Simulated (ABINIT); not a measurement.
CsCdF3 (Pm-3m), treated twice.

It takes space group Pm-3m (No. 221, cubic). Conventional cell: a = 4.487 Å, b = 4.487 Å, c = 4.487 Å, α = 90.00°, β = 90.00°, γ = 90.00°. Cs has 12 F at 3.17 Å nearest. Nearest to Cd lie 6 F at 2.24 Å. F has 2 Cd at 2.24 Å and 4 Cs at 3.17 Å nearest. Farther neighbours and most contacts between anions are not listed.

```xyz
5
Lattice="4.4868 0.0000 0.0000 0.0000 4.4868 0.0000 0.0000 0.0000 4.4868" Properties=species:S:1:pos:R:3 pbc="T T T"
Cs    0.0000    0.0000    0.0000
Cd    2.2434    2.2434    2.2434
F     0.0000    2.2434    2.2434
F     2.2434    0.0000    2.2434
F     2.2434    2.2434    0.0000
```

The cell and positions are those that the Materials Project relaxed with its own functionals (PBE, PBE+U or r2SCAN), kept fixed. Spin-orbit coupling is left out unless a run names it.

The first (ABINIT, G0W0 on LDA, norm-conserving files, 2×2×2 mesh, 84 bands, screening to 106.1 eV, Godby-Needs plasmon pole) moved the gap on the mesh from 3.08 eV to 6.33 eV.

What gap does the second give (ABINIT, evGW on LDA, norm-conserving files, 2×2×2 mesh, 84 bands, screening to 106.1 eV, Godby-Needs plasmon pole, carried to self-consistency)?

7.80 eV, that is +1.47 eV from the first. Updating W too weakens the screening and widens the gap further.

The 2×2×2 mesh is coarse for this cell, which bears on the long-range parts of exchange and screening.

This is the ideal cubic cell; many perovskites, halides above all, are cubic only on average, and local tilts or off-centring can widen the gap.

Wall times in the study that this comes from, which may hold more runs than are used here (ABINIT, LDA, CsCdF3, 5 atoms, cutoff 47 Ha), all on 8 MPI ranks of Arm Neoverse V2, shared host:

| run | k-mesh | bands | screening cutoff | frequencies | runs | wall time |
| --- | --- | --- | --- | --- | --- | --- |
| SCF | 6×6×6 | – | – | – | 1 | 54 s |
| states at fixed density | 2×2×2 | 92 | – | – | 1 | 42 s |
| screening | 2×2×2 | 84 | 3.9 Ha | plasmon pole | 1 | 11 s |
| G0W0 self-energy | 2×2×2 | 84 | 3.9 Ha | plasmon pole | 1 | 5 s |
| screening, one cycle | 2×2×2 | 84 | 3.9 Ha | plasmon pole | 8 | 4.9 to 9.6 s each |
| evGW self-energy, one cycle | 2×2×2 | 84 | 3.9 Ha | plasmon pole | 4 | 31 to 32 s each |

Each time is that of one step. Some steps read the files of earlier runs, which need not all be listed here.

[Paths, hosts, dates, memory and timing lines, banners, echoed tables and standing remarks are left out of the program output.]

[Logs are printed without paths, hosts, clocks, repeated set-up lines and the standing remarks that a program may print on its own settings, such as how far it seeks lower states.]

[Runs of the session that timed out or met a known fault of the program may be left out.]

[Hosts, paths, dates, database ids (printed as entryN), source tags and the programs' standing remarks are cut or masked in the printed files.]

[G0W0 gaps are taken among the corrected bands and points alone; a level outside them can change the order at an edge.]

[Where the unnamed code stands beside ABINIT at settings called matched, ABINIT's density can come from a denser mesh and the files from another edition; pairs whose starting gaps differed by over 0.03 eV were left out, so agreement reads better than it is.]
